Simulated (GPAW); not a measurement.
## CsGeBr3 (R3m): changed settings of a GW run in GPAW

What do changed inputs do to GW on CsGeBr3 (R3m)?

Calculated with GPAW 26.7.0; LDA and many-body steps on it, plane waves.

### Step 1. The structure

The structure is trigonal, space group R3m (No. 160). The conventional cell has a = 7.939 Å, b = 7.939 Å, c = 10.005 Å, α = 90.00°, β = 90.00°, γ = 120.00°. Cs has 12 Br at 3.97 to 4.09 Å nearest. Nearest to Ge lie 6 Br at 2.55 to 3.14 Å. Nearest to Br lie 2 Ge at 2.55 to 3.14 Å and 4 Cs at 3.97 to 4.09 Å. Farther neighbours and most contacts between anions are not listed.

As a file:

```cif
data_structure
_symmetry_space_group_name_H-M 'P 1'
_symmetry_Int_Tables_number 1
_cell_length_a 5.6682
_cell_length_b 5.6682
_cell_length_c 5.6682
_cell_angle_alpha 88.897
_cell_angle_beta 88.897
_cell_angle_gamma 88.897
_cell_volume 182.01
loop_
_atom_site_label
_atom_site_type_symbol
_atom_site_fract_x
_atom_site_fract_y
_atom_site_fract_z
_atom_site_occupancy
Cs1 Cs 0.00130 0.00130 0.00130 1
Ge2 Ge 0.47708 0.47708 0.47708 1
Br3 Br 0.02867 0.50547 0.50547 1
Br4 Br 0.50547 0.50547 0.02867 1
Br5 Br 0.50547 0.02867 0.50547 1
```

The cell and positions are those that the Materials Project relaxed with its own functionals (PBE, PBE+U or r2SCAN), kept fixed. Spin-orbit coupling is left out unless a step names it.

### Step 2. Base

This step: GPAW 26.7.0; G0W0 on LDA, plane waves, PAW.

Now the one-shot GW correction: screening in the RPA, then the self-energy of the levels asked for.

File run.py:

```python
import json
import numpy as np
from gpaw.mpi import world
from gpaw.response.g0w0 import G0W0

gw = G0W0('full.gpw',
    filename='gw',
    kpts=[0, 3],
    bands=(15, 19),
    ecut=39,
    nbands=100,
    integrate_gamma='WS',
    ppa=True)
gw.calculate()
res = {mode: {k: v for k, v in r.items() if k != 'sigma_eskwn'}
       for mode, r in gw.all_results.items()}

if world.rank == 0:
    with open('result.json', 'w') as f:
        json.dump(res, f, default=lambda x: x.tolist())
```

The run is started by

```sh
mpirun -n 4 gpaw python run.py
```

Numbers of over 12 decimals in the logs are rounded to 6 here.

Log:

```text
Using integrator: PointIntegrator
FrequencyGridDescriptor(from 0.000+0.000j to 0.000+27.211j eV, 2 points)
Nonperiodic BCs:  [False False False]
Using integrator: PointIntegrator
FrequencyGridDescriptor(from 0.000+0.000j to 0.000+27.211j eV, 2 points)
Nonperiodic BCs:  [False False False]
  ___  _ _ _
 |   || | | |
 | | || | | |
 |__ ||_____|
 |___|

BZ k-points: Symmetries present (total): 6

  [... matrices ...]
8 k-points: 2 x 2 x 2 Monkhorst-Pack grid + [1/4,1/4,1/4]
4 k-points in the irreducible part of the Brillouin zone
       k-points in crystal coordinates                weights
   0:     0.00000000    0.00000000    0.00000000          1/8
   1:     0.50000000    0.00000000    0.00000000          3/8
   2:     0.50000000    0.50000000    0.00000000          3/8
   3:     0.50000000    0.50000000    0.50000000          1/8

Distributing spins, k-points and bands (1 x 2 x 4) over 4 processes
Number of blocks: 1

Quasi particle states:
k-points (IBZ indices): [0, 3]
Band range: (15, 19)
  [... matrices ...]
Computational parameters:
Plane wave cut-off: 39 eV
Number of bands: 100
Coulomb cutoff: None
Broadening: 0.1 eV

fxc modes: GW
Kernel: RPA
Using Godby-Needs plasmon-pole approximation:
  Fitting energy: i*E0, E0 = 1.000 Hartree
Summing all q:

Calculating screened Coulomb potential
No Coulomb truncation
FrequencyGridDescriptor(from 0.000+0.000j to 0.000+27.211j eV, 2 points)
Removing empty qpoint cache files...

Calculating chi0 body with:
    Ground state adapter containing:
    Number of spins: 1
    Number of kpoints: 8
    Number of irreducible kpoints: 4
    Number of completely occupied states: 17
    Number of partially occupied states: 17
    Occupied states memory: 5.6943359375 M / cpu

    Linear response parametrization:
    q_c: [0.0, 0.0, 0.0]
    Number of frequency points: 2
    Planewave cutoff: 39.0
    Number of bands: 100
    Number of planewaves: 93
    Broadening (eta): 1e-06
    comm.size: 4
    kncomm.size: 4
    blockcomm.size: 1

    Memory estimate of potentially large arrays:
        chi0_wGG: 0.263947 M / cpu
Integrating chi0 body.

Symmetries of q_c:
    Direct symmetries (Uq -> q): 6
    Indirect symmetries (TUq -> q): 6
In total 12 allowed symmetries.

  [... matrices ...]
4 groups of equivalent kpoints. 50.0% reduction.

Integral kind: response function
Integrating chi0 head and wings.

Symmetries of q_c:
    Direct symmetries (Uq -> q): 6
    Indirect symmetries (TUq -> q): 6
In total 12 allowed symmetries.

  [... matrices ...]
4 groups of equivalent kpoints. 50.0% reduction.

Integral kind: response function wings

Calculating chi0 body with:
    Ground state adapter containing:
    Number of spins: 1
    Number of kpoints: 8
    Number of irreducible kpoints: 4
    Number of completely occupied states: 17
    Number of partially occupied states: 17
    Occupied states memory: 5.6943359375 M / cpu

    Linear response parametrization:
[... the further q-points ...]

Results:
f:      Occupation numbers
eps:     KS-eigenvalues [eV]
vxc:     KS vxc [eV]
exx:     Exact exchange [eV]
sigma:   Self-energies [eV]
dsigma:  Self-energy derivatives
Z:       Renormalization factors
qp:      QP-energies [eV]

k-point 0 (0): (0.000, 0.000, 0.000)                GW
band       f     eps     vxc     exx   sigma  dsigma       Z      qp
                                                                   GW
  15   1.000   0.427 -16.009 -19.467   3.038  -0.269   0.788   0.096
  16   1.000   0.479 -15.890 -19.263   2.972  -0.270   0.787   0.164
  17   0.000   5.326  -8.458  -4.186  -3.360  -0.197   0.836   6.089
  18   0.000   6.299  -7.760  -3.550  -3.259  -0.194   0.837   7.095

k-point 1 (3): (0.500, 0.500, 0.500)                GW
band       f     eps     vxc     exx   sigma  dsigma       Z      qp
                                                                   GW
  15   1.000   0.813 -16.261 -19.779   3.090  -0.268   0.789   0.476
  16   1.000   2.576 -17.043 -18.722   2.025  -0.254   0.797   2.852
  17   0.000   3.679 -12.640  -8.138  -2.995  -0.240   0.807   4.894
  18   0.000   3.899 -12.378  -7.886  -3.031  -0.242   0.805   5.076
```

The job ended after 8 s (4 MPI ranks of Arm Neoverse V2, shared host; peak memory 1.2 GiB).

This step gave:

```yaml
g0w0_gap_on_the_points_computed: 2.042 eV
least_direct_g0w0_gap_on_the_computed_points: 2.042 eV
z_at_the_valence_top: 0.7973
z_at_the_conduction_bottom: 0.8065
starting_gap_on_the_mesh: 1.102 eV
k_of_the_valence_top: 0.5, 0.5, 0.5
k_of_the_conduction_bottom: 0.5, 0.5, 0.5
```

The gap on the mesh goes from 1.10 eV to 2.04 eV, a correction of +0.94 eV.

### Step 3. Fit frequency of the plasmon pole

run.py, as its differences from that of step 2:

```diff
@@ -9,6 +9,7 @@
     bands=(15, 19),
-    ecut=39,
-    nbands=100,
+    ecut=52,
+    nbands=154,
     integrate_gamma='WS',
-    ppa=True)
+    ppa=True,
+    E0=50.0)
 gw.calculate()
```

The run is started by

```sh
mpirun -n 4 gpaw python run.py
```

Log:

```text
Using integrator: PointIntegrator
FrequencyGridDescriptor(from 0.000+0.000j to 0.000+50.000j eV, 2 points)
Nonperiodic BCs:  [False False False]
Using integrator: PointIntegrator
FrequencyGridDescriptor(from 0.000+0.000j to 0.000+50.000j eV, 2 points)
Nonperiodic BCs:  [False False False]
  ___  _ _ _
 |   || | | |
 | | || | | |
 |__ ||_____|
 |___|

BZ k-points: Symmetries present (total): 6

  [... matrices ...]
8 k-points: 2 x 2 x 2 Monkhorst-Pack grid + [1/4,1/4,1/4]
4 k-points in the irreducible part of the Brillouin zone
       k-points in crystal coordinates                weights
   0:     0.00000000    0.00000000    0.00000000          1/8
   1:     0.50000000    0.00000000    0.00000000          3/8
   2:     0.50000000    0.50000000    0.00000000          3/8
   3:     0.50000000    0.50000000    0.50000000          1/8

Distributing spins, k-points and bands (1 x 2 x 4) over 4 processes
Number of blocks: 1

Quasi particle states:
k-points (IBZ indices): [0, 3]
Band range: (15, 19)
  [... matrices ...]
Computational parameters:
Plane wave cut-off: 52 eV
Number of bands: 154
Coulomb cutoff: None
Broadening: 0.1 eV

fxc modes: GW
Kernel: RPA
Using Godby-Needs plasmon-pole approximation:
  Fitting energy: i*E0, E0 = 1.837 Hartree
Summing all q:

Calculating screened Coulomb potential
No Coulomb truncation
FrequencyGridDescriptor(from 0.000+0.000j to 0.000+50.000j eV, 2 points)
Removing empty qpoint cache files...

Calculating chi0 body with:
    Ground state adapter containing:
    Number of spins: 1
    Number of kpoints: 8
    Number of irreducible kpoints: 4
    Number of completely occupied states: 17
    Number of partially occupied states: 17
    Occupied states memory: 5.6943359375 M / cpu

    Linear response parametrization:
    q_c: [0.0, 0.0, 0.0]
    Number of frequency points: 2
    Planewave cutoff: 52.0
    Number of bands: 154
    Number of planewaves: 165
    Broadening (eta): 1e-06
    comm.size: 4
    kncomm.size: 4
    blockcomm.size: 1

    Memory estimate of potentially large arrays:
        chi0_wGG: 0.830841 M / cpu
Integrating chi0 body.

Symmetries of q_c:
    Direct symmetries (Uq -> q): 6
    Indirect symmetries (TUq -> q): 6
In total 12 allowed symmetries.

  [... matrices ...]
4 groups of equivalent kpoints. 50.0% reduction.

Integral kind: response function
Integrating chi0 head and wings.

Symmetries of q_c:
    Direct symmetries (Uq -> q): 6
    Indirect symmetries (TUq -> q): 6
In total 12 allowed symmetries.

  [... matrices ...]
4 groups of equivalent kpoints. 50.0% reduction.

Integral kind: response function wings

Calculating chi0 body with:
    Ground state adapter containing:
    Number of spins: 1
    Number of kpoints: 8
    Number of irreducible kpoints: 4
    Number of completely occupied states: 17
    Number of partially occupied states: 17
    Occupied states memory: 5.6943359375 M / cpu

    Linear response parametrization:
[... the further q-points ...]

Results:
f:      Occupation numbers
eps:     KS-eigenvalues [eV]
vxc:     KS vxc [eV]
exx:     Exact exchange [eV]
sigma:   Self-energies [eV]
dsigma:  Self-energy derivatives
Z:       Renormalization factors
qp:      QP-energies [eV]

k-point 0 (0): (0.000, 0.000, 0.000)                GW
band       f     eps     vxc     exx   sigma  dsigma       Z      qp
                                                                   GW
  15   1.000   0.427 -16.009 -19.467   2.843  -0.260   0.794  -0.061
  16   1.000   0.479 -15.890 -19.263   2.782  -0.261   0.793   0.010
  17   0.000   5.326  -8.458  -4.186  -3.493  -0.187   0.842   5.982
[...]
k-point 1 (3): (0.500, 0.500, 0.500)                GW
band       f     eps     vxc     exx   sigma  dsigma       Z      qp
                                                                   GW
[...]
17   0.000   3.679 -12.640  -8.138  -3.216  -0.232   0.812   4.723
  18   0.000   3.899 -12.378  -7.886  -3.248  -0.235   0.810   4.906
```

The job ended after 12 s (4 MPI ranks; peak memory 1.4 GiB).

Numbers from this step:

| Quantity | Value |
| --- | --- |
| G0W0 gap on the points computed | 2.085 eV |
| least direct G0W0 gap on the computed points | 2.085 eV |
| Z at the valence top | 0.8007 |
| Z at the conduction bottom | 0.8116 |
| starting gap on the mesh | 1.102 eV |
| k of the valence top | 0.5, 0.5, 0.5 |
| k of the conduction bottom | 0.5, 0.5, 0.5 |

Against G0W0 in GPAW (2×2×2 mesh, 100 bands, screening to 39 eV, Godby-Needs plasmon pole), the gap moves by +0.043 eV.

### Step 4. Point outside the list

run.py, as its differences from that of step 3:

```diff
@@ -7,3 +7,3 @@
     filename='gw',
-    kpts=[0, 3],
+    kpts=[9],
     bands=(15, 19),
@@ -12,4 +12,3 @@
     integrate_gamma='WS',
-    ppa=True,
-    E0=50.0)
+    ppa=True)
 gw.calculate()
```

The run is started by

```sh
mpirun -n 4 gpaw python run.py
```

Log:

```text
Using integrator: PointIntegrator
FrequencyGridDescriptor(from 0.000+0.000j to 0.000+27.211j eV, 2 points)
Nonperiodic BCs:  [False False False]
Using integrator: PointIntegrator
FrequencyGridDescriptor(from 0.000+0.000j to 0.000+27.211j eV, 2 points)
Nonperiodic BCs:  [False False False]
  ___  _ _ _
 |   || | | |
 | | || | | |
 |__ ||_____|
 |___|

--- the script ended with ---
IndexError: index 9 is out of bounds for axis 0 with size 4
```

It took 12 s on 4 MPI ranks; peak memory 0.59 GiB.

The run stopped with an error after 12 s.

The program's words: IndexError: index 9 is out of bounds for axis 0 with size 4

The fault put into this input: point outside the list.

### Step 5. The runs together

Times are wall times on 4 MPI ranks of Arm Neoverse V2, shared host, good to a factor of about two.

```
                              run   mesh  bands  screening cutoff (eV)  DFT gap (eV)  gap on the mesh (eV)  direct (eV)  time
                             base  2×2×2    100                     39         1.102                 2.042        2.042   8 s
fit frequency of the plasmon pole  2×2×2    154                     52         1.102                 2.085        2.085  12 s
```

### Step 6. Outcome

```yaml
base: 2.042 eV
fit_frequency_of_the_plasmon_pole: 2.085 eV
known_limits: not at the basis limit; no spin-orbit coupling; coarse k mesh
```

Fit frequency of the plasmon pole: +0.043 eV against base (keys changed: ecut_chi, nbands and E0; the shift is their joint effect). Bands and cutoff are finite, so the gap is not at the basis limit. The miss can reach some tenths of an eV and take either sign; the mesh is an error of its own. These stock PAW sets were not made for GW; the filled d or f shell of Br and Ge lies in the frozen core, which bears on start and correction. In the G0W0 runs levels were corrected at 2 k points alone, so a gap called «on the mesh» is the least over those, and an edge elsewhere would be missed. The 2×2×2 mesh is coarse for this cell, which bears on the long-range parts of exchange and screening. The many-body steps are scalar-relativistic: spin-orbit coupling is not in them.

[Paths, hosts, dates, memory and timing lines, banners, echoed tables and standing remarks are left out of the program output.]

[Logs are printed without paths, hosts, clocks, repeated set-up lines and the standing remarks that a program may print on its own settings, such as how far it seeks lower states.]

[Runs of the session that timed out or met a known fault of the program may be left out.]

[Hosts, paths, dates, database ids (printed as entryN), source tags and the programs' standing remarks are cut or masked in the printed files.]
